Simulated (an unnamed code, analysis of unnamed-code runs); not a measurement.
# Na-H pair in ZnO: local vibrational mode against experiment

Aim: the local vibrational mode of the Na-H pair in ZnO, to be set beside the measurement. Set-up: HSE06, 32-site cell, PBE lattice, 420 eV, k: the zone centre alone. The model is a cell of 32 host atoms with Na put on another atom's site and H put in between. The frequencies come from force constants among the defect atom and its neighbours, with the masses of the isotopes named. Exact exchange opens the gap, stiffens bonds and lessens the self-interaction error, at many times the cost.

Measured beforehand: O-H stretch, 1H: 3304 cm⁻¹ at 9 K, by FTIR absorption (“Critical increase in Na-doping facilitates acceptor band movements that yields ~180 meV shallow hole conduction in ZnO bulk crystals”, 2017, pmc:5341155). The runs below try to reproduce this.

Method: plane-wave PAW DFT, HSE06; relaxation of all atoms of a defect supercell, in the unnamed code.

In doubt: the hybrid run may have settled on a false gap or state (step 2), so the values of those runs are not to be relied on.

## (1) Starting point

The cell holds 33 atoms: 15 Zn, 16 O, 1 Na and 1 H. Its edges and angles: a = 6.559 Å, b = 6.559 Å, c = 10.587 Å, α = 90.0°, β = 90.0°, γ = 120.0°. It derives from ZnO (space group P6_3mc). Nearest the centre at fractional (0.333, 0.667, 0.642): O15 at 0.50 Å, H33 at 1.51 Å, Na14 at 1.51 Å, Zn13 at 2.21 Å, Zn29 at 2.21 Å, Zn5 at 2.21 Å, O12 at 2.86 Å, O28 at 2.86 Å.

The host's primitive cell comes from a first run (plane-wave PAW DFT, PBE; relaxation of the host's cell and atoms): vectors of 3.280, 3.280 and 5.293 Å. That is 12.33 Å³ an atom, 3.6 % over the diffraction cell's volume. The supercell is built on it.

## (2) Relaxation, charge 0

Every later number rests on the structure around the defect, so the atoms are relaxed at the host's lattice first.

Input file relax/input.yaml:

```yaml
relax:
  f_tol: 0.01
  max_steps: 80
  random_displacement: { amplitude: 0.02, seed: 6 }
crystal:
  lattice:
    - [6.55903995, 0.0, 0.0]
    - [-3.27951997, 5.68029522, 0.0]
    - [0.0, 0.0, 10.58650209]
  atoms:
    - { symbol: Zn, position: [0.166666667, 0.333333333, 0.249983552] }
    - { symbol: Zn, position: [0.333333333, 0.166666667, -1.6448e-05] }
    - { symbol: O, position: [0.333333333, 0.166666667, 0.189521448] }
    - { symbol: O, position: [0.166666667, 0.333333333, 0.439521448] }
    - { symbol: Zn, position: [0.166666667, 0.333333333, 0.749983552] }
    - { symbol: Zn, position: [0.333333333, 0.166666667, 0.499983552] }
    - { symbol: O, position: [0.333333333, 0.166666667, 0.689521448] }
    - { symbol: O, position: [0.166666667, 0.333333333, 0.939521448] }
    - { symbol: Zn, position: [0.166666667, 0.833333333, 0.249983552] }
    - { symbol: Zn, position: [0.333333333, 0.666666667, -1.6448e-05] }
    - { symbol: O, position: [0.333333333, 0.666666667, 0.189521448] }
    - { symbol: O, position: [0.166666667, 0.833333333, 0.439521448] }
    - { symbol: Zn, position: [0.166666667, 0.833333333, 0.749983552] }
    - { symbol: Na, position: [0.333333333, 0.666666667, 0.499983552] }
    - { symbol: O, position: [0.333333333, 0.666666667, 0.689521448] }
    - { symbol: O, position: [0.166666667, 0.833333333, 0.939521448] }
    - { symbol: Zn, position: [0.666666667, 0.333333333, 0.249983552] }
    - { symbol: Zn, position: [0.833333333, 0.166666667, -1.6448e-05] }
    - { symbol: O, position: [0.833333333, 0.166666667, 0.189521448] }
    - { symbol: O, position: [0.666666667, 0.333333333, 0.439521448] }
    - { symbol: Zn, position: [0.666666667, 0.333333333, 0.749983552] }
    - { symbol: Zn, position: [0.833333333, 0.166666667, 0.499983552] }
    - { symbol: O, position: [0.833333333, 0.166666667, 0.689521448] }
    - { symbol: O, position: [0.666666667, 0.333333333, 0.939521448] }
    - { symbol: Zn, position: [0.666666667, 0.833333333, 0.249983552] }
    - { symbol: Zn, position: [0.833333333, 0.666666667, -1.6448e-05] }
    - { symbol: O, position: [0.833333333, 0.666666667, 0.189521448] }
    - { symbol: O, position: [0.666666667, 0.833333333, 0.439521448] }
    - { symbol: Zn, position: [0.666666667, 0.833333333, 0.749983552] }
    - { symbol: Zn, position: [0.833333333, 0.666666667, 0.499983552] }
    - { symbol: O, position: [0.833333333, 0.666666667, 0.689521448] }
    - { symbol: O, position: [0.666666667, 0.833333333, 0.939521448] }
    - { symbol: H, position: [0.333332998, 0.666667002, 0.784609448] }
basis:
  ecutwfc: 420
  xc_grid: 2
hamiltonian:
  xc: hse06
kpoints:
  mp_grid: { grid: [1, 1, 1] }
scf:
  occupations: { method: fermi_dirac, width: 0.01 }
  max_iter: 120
output:
  forces: true
checkpoint:
  write: "../relax.run"
  compress: false
  write_wavefunctions: true
  write_every: 100000
```

Command:

```bash
dft run input.yaml --threads 4 --pin off --max-ram 7536MiB --backend cpu --events-out ev --progress --plain --runs-dir out
```

Numbers of over 12 decimals in the logs are rounded to 6 here.

Output:

```text
[... repeated set-up lines and file paths are left out, and long positions are rounded to six places ...]
exact exchange: scf.exx.singularity resolves to wigner_seitz, which cuts the screened interaction at the faces of the exchange supercell's Wigner-Seitz cell, so that each pair interacts once, at the shortest of its separations (the periodic images that this [...]
Engine: dft, aarch64-unknown-linux-gnu
Pseudopotentials: kind: paw
Pseudopotential: Zn, paw, valence charge 12, recommended cutoff 420 eV (normal), Zn.paw
Pseudopotential: O, paw, valence charge 6, recommended cutoff 420 eV (normal), O.paw
Pseudopotential: Na, paw, valence charge 9, recommended cutoff 420 eV (normal), Na.paw
Pseudopotential: H, paw, valence charge 1, recommended cutoff 420 eV (normal), H.paw
Functional definition: HSE06
  parameter a = 0.25
  parameter omega = 0.11/bohr
  exchange = pbe_x - a*pbe_x_sr(omega) + a*exact_x_sr(omega)
  correlation = pbe_c
Crystal: 33 atoms, lattice volume = 394.424 Å³
Basis set: ecut = 420 eV, 7607 PW (Γ), exchange–correlation on 90×90×144 points (8 copies of the dense FFT grid, shifted against one another)
Bands: 176, of which v1, the nominal top of the filled ones, is band 143 counted from 1 (142 counted from 0)
Symmetry: 1 space group operations
k-points: 1
Non-local potential: Zn, projectors of the file, l = 0: 2, l = 1: 2, l = 2: 3, l = 3: 1
Non-local potential: O, projectors of the file, l = 0: 2, l = 1: 2, l = 2: 1
Non-local potential: Na, projectors of the file, l = 0: 3, l = 1: 2, l = 2: 1
Non-local potential: H, projectors of the file, l = 0: 2, l = 1: 1
PAW form: soft (Blöchl's): semilocal exchange-correlation on the pseudo side does not see the compensation charge
PAW frozen core: Zn, regenerated for the run's functional, and the local potential with it (the file was generated under x = pbe(κ = 0.804, μ = 0.219515), c = pbe(β = 0.066725))
PAW frozen core: O, regenerated for the run's functional, and the local potential with it (the file was generated under x = pbe(κ = 0.804, μ = 0.219515), c = pbe(β = 0.066725))
PAW frozen core: Na, regenerated for the run's functional, and the local potential with it (the file was generated under x = pbe(κ = 0.804, μ = 0.219515), c = pbe(β = 0.066725))
PAW one-centre angular grid: Zn, 590 points (default); XC on 64 Gauss nodes
PAW one-centre angular grid: O, 110 points (default); XC on 96 Gauss nodes
PAW one-centre angular grid: Na, 110 points (default); XC on 96 Gauss nodes
PAW one-centre angular grid: H, 110 points (default); XC on 64 Gauss nodes
Initial density: superposition of atomic densities (neutral atoms: chi_scale 0, normalization atom), corrected by the library's trained network
Initial wavefunctions: pseudopotential atomic-orbital guess
Functional: x = pbe(κ = 0.804, μ = 0.219515), c = pbe(β = 0.066725), warm-up for x = pbe(κ = 0.804, μ = 0.219515) + 0.25 (exact − pbe) at short range (hse, ω = 0.207870 Å⁻¹), c = pbe(β = 0.066725); [...]
SCF iter   1: F=—  HF=-60365.070408 eV  |F-HF|=—  |Δ(HF+E_count)|=         —  Δρ=1.31e-2  dr2=6.12e-1  ethr=1.77e-3  ⟨swp⟩=13.0  Hψ=819  notcnv=0
preconditioner: auto → none  [insulator: Δε(μ)=0.043 eV  Ē_g=12.660 eV  σ=0.010 eV  W_gap=0.79  n_scr=110 (ndim 8)  ℏωp=31.5 eV  f_vac=0.047  D(μ)=40.64/eV (n_scr^D=548)]
SCF iter   2: F=—  HF=-60365.059616 eV  |F-HF|=—  |Δ(HF+E_count)|=   1.08e-2  Δρ=1.15e-2  dr2=6.59e-1  ethr=2.14e-4  ⟨swp⟩=6.0  Hψ=496  notcnv=0
SCF iter   3: F=—  HF=-60365.140476 eV  |F-HF|=—  |Δ(HF+E_count)|=   8.09e-2  Δρ=2.98e-2  dr2=9.95e0  ethr=2.14e-4  ⟨swp⟩=6.0  Hψ=443  notcnv=0  recentre
SCF iter   4: F=—  HF=-60364.964742 eV  |F-HF|=—  |Δ(HF+E_count)|=   1.76e-1  Δρ=6.32e-3  dr2=2.50e-1  ethr=2.14e-4  ⟨swp⟩=6.0  Hψ=398  notcnv=0
SCF iter   5: F=—  HF=-60364.954389 eV  |F-HF|=—  |Δ(HF+E_count)|=   1.04e-2  Δρ=4.34e-3  dr2=1.84e-1  ethr=8.74e-5  ⟨swp⟩=2.0  Hψ=352  notcnv=0
SCF iter   6: F=—  HF=-60364.939031 eV  |F-HF|=—  |Δ(HF+E_count)|=   1.54e-2  Δρ=3.30e-3  dr2=1.16e-1  ethr=6.45e-5  ⟨swp⟩=5.0  Hψ=367  notcnv=0
SCF iter   7: F=—  HF=-60364.931582 eV  |F-HF|=—  |Δ(HF+E_count)|=   7.45e-3  Δρ=2.67e-3  dr2=7.50e-2  ethr=4.07e-5  ⟨swp⟩=3.0  Hψ=355  notcnv=0
SCF iter   8: F=—  HF=-60364.948017 eV  |F-HF|=—  |Δ(HF+E_count)|=   1.64e-2  Δρ=1.61e-2  dr2=2.75e0  ethr=2.62e-5  ⟨swp⟩=6.0  Hψ=399  notcnv=0  recentre
iter 9 solved again at ethr=1.10e-6 eV; its pass at ethr=2.62e-5 eV (dr2=3.16e-3 eV) is discarded
SCF iter   9: F=—  HF=-60364.926230 eV  |F-HF|=—  |Δ(HF+E_count)|=   2.18e-2  Δρ=9.80e-4  dr2=3.27e-3  ethr=1.10e-6  ⟨swp⟩=6.0  Hψ=735  notcnv=0
SCF iter  10: F=—  HF=-60364.929073 eV  |F-HF|=—  |Δ(HF+E_count)|=   2.84e-3  Δρ=2.24e-3  dr2=5.45e-2  ethr=1.10e-6  ⟨swp⟩=5.0  Hψ=384  notcnv=0  recentre
SCF iter  11: F=—  HF=-60364.926896 eV  |F-HF|=—  |Δ(HF+E_count)|=   2.18e-3  Δρ=1.52e-3  dr2=2.41e-2  ethr=1.10e-6  ⟨swp⟩=5.0  Hψ=331  notcnv=0  defer=2
SCF iter  12: F=—  HF=-60364.926173 eV  |F-HF|=—  |Δ(HF+E_count)|=   7.23e-4  Δρ=9.09e-4  dr2=8.24e-3  ethr=1.10e-6  ⟨swp⟩=5.0  Hψ=363  notcnv=0
SCF iter  13: F=—  HF=-60364.925973 eV  |F-HF|=—  |Δ(HF+E_count)|=   2.00e-4  Δρ=5.76e-4  dr2=3.46e-3  ethr=1.10e-6  ⟨swp⟩=4.0  Hψ=323  notcnv=0
SCF iter  14: F=—  HF=-60364.925883 eV  |F-HF|=—  |Δ(HF+E_count)|=   8.98e-5  Δρ=1.95e-4  dr2=3.37e-4  ethr=1.10e-6  ⟨swp⟩=2.0  Hψ=321  notcnv=0
SCF iter  15: F=—  HF=-60364.925966 eV  |F-HF|=—  |Δ(HF+E_count)|=   8.23e-5  Δρ=1.27e-4  dr2=1.54e-4  ethr=1.18e-7  ⟨swp⟩=2.0  Hψ=320  notcnv=0
SCF iter  16: F=—  HF=-60364.925961 eV  |F-HF|=—  |Δ(HF+E_count)|=   4.37e-6  Δρ=1.31e-5  dr2=5.54e-7  ethr=5.39e-8  ⟨swp⟩=2.0  Hψ=320  notcnv=0
SCF iter  17: F=—  HF=-60364.925961 eV  |F-HF|=—  |Δ(HF+E_count)|=   7.59e-8  Δρ=9.70e-6  dr2=8.31e-7  ethr=1.94e-10  ⟨swp⟩=4.0  Hψ=412  notcnv=0
SCF iter  18: F=—  HF=-60364.925961 eV  |F-HF|=—  |Δ(HF+E_count)|=   2.02e-8  Δρ=5.58e-6  dr2=1.87e-7  ethr=1.94e-10  ⟨swp⟩=2.0  Hψ=320  notcnv=0
SCF iter  19: F=—  HF=-60364.925961 eV  |F-HF|=—  |Δ(HF+E_count)|=  3.93e-10  Δρ=5.93e-6  dr2=3.78e-7  ethr=6.54e-11  ⟨swp⟩=2.0  Hψ=322  notcnv=0
SCF iter  20: F=—  HF=-60364.925961 eV  |F-HF|=—  |Δ(HF+E_count)|=   7.87e-9  Δρ=2.60e-6  dr2=6.62e-8  ethr=6.54e-11  ⟨swp⟩=2.0  Hψ=320  notcnv=0
SCF iter  21: F=-60364.925961 eV  HF=-60364.925961 eV  |F-HF|=1.09e-10  |Δ(HF+E_count)|=   1.83e-9  Δρ=3.57e-7  dr2=4.15e-10  ethr=2.32e-11  ⟨swp⟩=2.0  Hψ=320  notcnv=0
SCF 1 converged in 21 iterations: F = -60364.925961 eV  dr2 = 4.15e-10
  greatest PAW one-centre occupation: 1.001 electrons in one spin orbital (limit 2), on the Na atom at site 13 (counted from 0), in its partial waves of l = 1
[...]
relax step  13: F+E_penalty+E_count = -60365.11246549 eV  Δ(F+E_penalty+E_count) = -2.340e-3 eV  max|allowed force component| = 1.947e-2 eV/Å  Δτ_max = 0.0923 Å  (24 SCF iters, accepted)
relax step  14: F+E_penalty+E_count = -60365.11250059 eV  Δ(F+E_penalty+E_count) = -3.510e-5 eV  max|allowed force component| = 2.450e-2 eV/Å  Δτ_max = 0.0273 Å  (19 SCF iters, dr2 threshold 2.02e-7 eV, accepted)
relax step  15: F+E_penalty+E_count = -60365.11264478 eV  Δ(F+E_penalty+E_count) = -1.442e-4 eV  max|allowed force component| = 3.517e-3 eV/Å  Δτ_max = 0.0097 Å  (16 SCF iters, dr2 threshold 3.20e-7 eV, accepted)
iter 1 solved again at ethr=1.00e-12 eV; its pass at ethr=1.00e-1 eV (dr2=5.90e-11 eV) is discarded
SCF iter   1: F=—  HF=-60365.112645 eV  |F-HF|=—  |Δ(HF+E_count)|=         —  Δρ=1.94e-7  dr2=9.19e-11  ethr=4.46e-12 (applied; sched 1.00e-12)  ⟨swp⟩=18.0  Hψ=603  notcnv=0
SCF iter   2: F=-60365.112645 eV  HF=-60365.112645 eV  |F-HF|=1.46e-11  |Δ(HF+E_count)|=    0.00e0  Δρ=1.00e-7  dr2=3.28e-11  ethr=3.33e-12 (applied; sched 1.00e-12)  ⟨swp⟩=2.0  Hψ=319  notcnv=0
SCF 47 converged in 2 iterations: F = -60365.112645 eV  dr2 = 3.28e-11
hybrid outer 1: dexx = +6.139e-12 eV, tail = 6.59e-11 eV
SCF iter   1: F=—  HF=-60365.112645 eV  |F-HF|=—  |Δ(HF+E_count)|=         —  Δρ=1.17e-7  dr2=3.97e-11  ethr=4.12e-12 (applied; sched 1.00e-12)  ⟨swp⟩=17.0  Hψ=394  notcnv=0
SCF iter   2: F=-60365.112645 eV  HF=-60365.112645 eV  |F-HF|=2.91e-11  |Δ(HF+E_count)|=  7.28e-12  Δρ=6.80e-8  dr2=1.51e-11  ethr=3.33e-12 (applied; sched 1.00e-12)  ⟨swp⟩=2.0  Hψ=319  notcnv=0
SCF 48 converged in 2 iterations: F = -60365.112645 eV  dr2 = 1.51e-11
  Residual-converged pass: ⟨swp⟩=3.0  Hψ=360  notcnv=0  max |occ|·‖R‖ = 1.9e-7 eV (tolerance 2.5e-7 eV)  dr2=1.78e-11  dr2_onsite=2.29e-12  max |Δocc| = 0.0e0
hybrid outer 2: dexx = +2.956e-12 eV, tail = 3.48e-11 eV, Δε = 5.32e-6 eV (about 7.85e-6 eV left of the loop's levels), ΔF = 7.64e-6 eV/Å (tail 9.67e-5)
relax step  16: F+E_penalty+E_count = -60365.11264478 eV  Δ(F+E_penalty+E_count) = -4.366e-11 eV  max|allowed force component| = 3.515e-3 eV/Å  Δτ_max = 0.0000 Å  (4 SCF iters, accepted)
hybrid SCF converged: 2 outer / 4 inner (+0 warm-up), last move |dexx| = 2.96e-12 eV, tail = 3.48e-11 eV
Stability not checked: this state was not tested for a lower state beside it, because the functional holds exact exchange (a hybrid, or Hartree-Fock), whose exchange loop this test does not read (fock_operator; see scf.lower_state_search)
Free energy (F): -60365.112645 eV
Harris-Foulkes:  -60365.112645 eV  (|F-HF|=2.91e-11)
Internal energy: -60365.112645 eV  (E = F + TS)
E sigma→0 (E₀):  -60365.112645 eV
Fermi energy:    6.918770 eV
--- Per-component energies (eV) ---
  E_band       = -402.009626
  E_kinetic    = 4920.677626
  E_local      = -32463.671180  (includes V_loc(G=0)·N_el)
  E_nonlocal   = 10228.170607
  E_hartree    = 13353.690248
  E_xc         = -2602.005674
  E_vxc        = -1852.723400  (∫ρ·V_xc dr)
  E_exx        = -985.962074  (= α·E_x^exact, valence–valence)
  E_paw        = -30014.942313  (= ΣΔE_a)
  E_vpaw       = -5969.952260  (= ΣTr[D̂ρ^β])
  E_aug_tail   = 0.032649  (compensation charges beyond the density's cutoff)
  E_ewald      = -22810.252065
  E_core_change = 9.149531  (= ΣΔE_core)
  E_smearing   = -0.000000  (= −TS)
  E_closure    = 0.000000  (closes the sum)
  Σ components = -60365.112645   (vs F -60365.112645, Δ=-7.28e-12)
--- Forces (eV/Å), atoms counted from 1 ---
  atom   1  Zn    -0.00003164    -0.00018605    -0.00047411
  atom   2  Zn    -0.00070298     0.00048538    -0.00022449
  atom   3  O     -0.00016905     0.00053540    -0.00013135
  atom   4  O     -0.00014495    -0.00046742    -0.00155611
  atom   5  Zn     0.00001807     0.00005773    -0.00047995
  atom   6  Zn    -0.00001502     0.00009621     0.00109019
  atom   7  O     -0.00033044     0.00097031     0.00074818
  atom   8  O      0.00005078    -0.00086261    -0.00051174
  atom   9  Zn     0.00038499    -0.00042810     0.00044811
  atom  10  Zn     0.00001523    -0.00089189     0.00062179
  atom  11  O      0.00001062    -0.00093598     0.00008017
  atom  12  O     -0.00057707    -0.00016576     0.00048335
  atom  13  Zn    -0.00066831     0.00037897    -0.00011628
  atom  14  Na    -0.00000142     0.00046142     0.00061051
  atom  15  O     -0.00003596    -0.00031782     0.00265124
  atom  16  O      0.00022073    -0.00012303    -0.00064483
  atom  17  Zn     0.00006028    -0.00067877     0.00000197
  atom  18  Zn     0.00064195     0.00047953    -0.00024150
  atom  19  O      0.00013331     0.00051321    -0.00003671
  atom  20  O      0.00004049    -0.00001092    -0.00007803
  atom  21  Zn    -0.00005873    -0.00012077    -0.00005862
  atom  22  Zn     0.00004951     0.00022574     0.00107748
  atom  23  O      0.00032250     0.00089873     0.00062230
  atom  24  O     -0.00003600    -0.00020774    -0.00015569
  atom  25  Zn    -0.00036776    -0.00036019     0.00037571
  atom  26  Zn    -0.00001524    -0.00111001    -0.00054621
  atom  27  O      0.00003383    -0.00018020    -0.00009074
  atom  28  O      0.00053719    -0.00008481     0.00040408
  atom  29  Zn     0.00074118     0.00040553    -0.00008791
  atom  30  Zn     0.00008727     0.00041359     0.00041854
  atom  31  O     -0.00000606     0.00044777    -0.00018330
  atom  32  O     -0.00018724    -0.00017410    -0.00072478
  atom  33  H     -0.00000009     0.00093573    -0.00352227
  max |Σ_I F_I| component: 2.31e-4 eV/Å
--- Band table (eV) ---
  k-point 0: bands = ["-47.0800", "-17.3470", "-17.3068", "-17.3059", [... 152 left out ...] "14.2822", "14.3096", "14.4674", "14.7714"]
  guard bands above this table: 16 of the run's 176 bands. The solve was not asked for them (output.publish_guard_bands: true or output.eigenvalues: true publishes all)
--- Relaxed structure (16 steps of the walk, 15 accepted, 0 SCFs on fresh bases) ---
  F+E_penalty+E_count = -60365.11264478 eV   max|allowed force component| = 3.515e-3 eV/Å
  atoms:
    - { symbol: Zn, position: [0.167662, 0.335052, 0.253220] }
    - { symbol: Zn, position: [0.339526, 0.179421, -0.000469] }
    - { symbol: O, position: [0.337413, 0.173843, 0.183291] }
    - { symbol: O, position: [0.157273, 0.314269, 0.434611] }
    - { symbol: Zn, position: [0.140761, 0.281245, 0.742082] }
    - { symbol: Zn, position: [0.329982, 0.163209, 0.488774] }
    - { symbol: O, position: [0.334781, 0.158407, 0.682347] }
    - { symbol: O, position: [0.174194, 0.348114, 0.928798] }
    - { symbol: Zn, position: [0.166432, 0.840000, 0.250835] }
    - { symbol: Zn, position: [0.341873, 0.683477, 0.011692] }
    - { symbol: O, position: [0.335711, 0.671155, 0.191778] }
    - { symbol: O, position: [0.157582, 0.842463, 0.431645] }
    - { symbol: Zn, position: [0.154784, 0.840489, 0.753958] }
    - { symbol: Na, position: [0.333786, 0.667309, 0.504532] }
    - { symbol: O, position: [0.328521, 0.656771, 0.731813] }
    - { symbol: O, position: [0.170054, 0.841922, 0.940142] }
    - { symbol: Zn, position: [0.668836, 0.337401, 0.249022] }
    - { symbol: Zn, position: [0.840170, 0.179421, -0.000468] }
    - { symbol: O, position: [0.836702, 0.173843, 0.183291] }
    - { symbol: O, position: [0.667772, 0.335269, 0.436027] }
    - { symbol: Zn, position: [0.667063, 0.333848, 0.746116] }
    - { symbol: Zn, position: [0.833501, 0.163207, 0.488775] }
    - { symbol: O, position: [0.823905, 0.158410, 0.682349] }
    - { symbol: O, position: [0.670037, 0.339799, 0.932276] }
    - { symbol: Zn, position: [0.673834, 0.839998, 0.250838] }
    - { symbol: Zn, position: [0.835149, 0.670028, 0.001544] }
    - { symbol: O, position: [0.834004, 0.667743, 0.184654] }
    - { symbol: O, position: [0.685145, 0.842460, 0.431648] }
    - { symbol: Zn, position: [0.685974, 0.840489, 0.753959] }
    - { symbol: Zn, position: [0.837122, 0.673977, 0.490940] }
    - { symbol: O, position: [0.834183, 0.668097, 0.685261] }
    - { symbol: O, position: [0.672138, 0.841922, 0.940143] }
    - { symbol: H, position: [0.301815, 0.603363, 0.819016] }
```

Elapsed: 7 min, on 4 threads of Arm Neoverse V1, shared host; peak memory 0.93 GiB.

(Continued in part 2 of 2.)

[Logs are printed without paths, hosts, clocks, repeated set-up lines and the standing remarks that a program may print on its own settings, such as how far it seeks lower states.]

[Hosts, paths, dates, database ids (printed as entryN), source tags and the programs' standing remarks are cut or masked in the printed files.]

[For some hosts the program warned that the k-mesh of the response run may be too coarse for force constants and the static dielectric constant; such warnings are not shown here.]
